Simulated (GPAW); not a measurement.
Computed results, one entry a study.

```
! title: MoI2O2 (model structure) sheet: optical absorption
! method: DFT, PBE, plane-wave PAW (GPAW data sets), scalar-relativistic, RPA, optical limit (and 2 further levels or steps)
! program: GPAW 26.7.0
! settings of one run: response mesh 18×18×1, line width 0.2 eV, carrier damping 0.05 eV, local field cutoff 80 eV, cutoff 450 eV, RPA kernel, geometry relaxed
! cost: 3 runs, 15 min in all on 1 thread of Arm Neoverse V2, shared host (the runs of this entry)
! notes: Values taken over the cell’s volume include its vacuum. In this version of GPAW the matrix elements of the optical limit are incomplete, which can lower ε − 1 by up to a tenth where first-row anions or d states rule, and shift it by more in d metals. GPAW’s carrier term has the form −ωp²/(ω + i·rate)², which damps like twice the rate and fails at low energy, so the curves leave the lowest energies out. The carriers’ damping of 0.05 eV is typed, not computed; it shapes the response at the lowest energies. The run has no spin polarisation; magnetic order or correlation, untested here, could change the spectrum. Spin-orbit coupling is left out although heavy atoms are present.
! strongest absorbance peak: 1.32 eV
! peak absorbance: 15.0 %
CELL_PARAMETERS angstrom
3.80148 0.00000 0.00000
0.00000 3.80157 0.00000
0.00000 0.00000 21.34500
ATOMIC_POSITIONS crystal
I 0.00000 0.00000 0.62837
I 0.00000 0.00000 0.37163
Mo 0.00000 0.00000 0.50000
O 0.50000 0.00000 0.50000
O 0.00000 0.50000 0.50000
```

[Machine, clock and banner lines and Python warnings are left out of the logs.]

[Logs are printed without paths, hosts, clocks, repeated set-up lines and the standing remarks that a program may print on its own settings, such as how far it seeks lower states.]

[Hosts, paths, dates, database ids (printed as entryN), source tags and the programs' standing remarks are cut or masked in the printed files.]
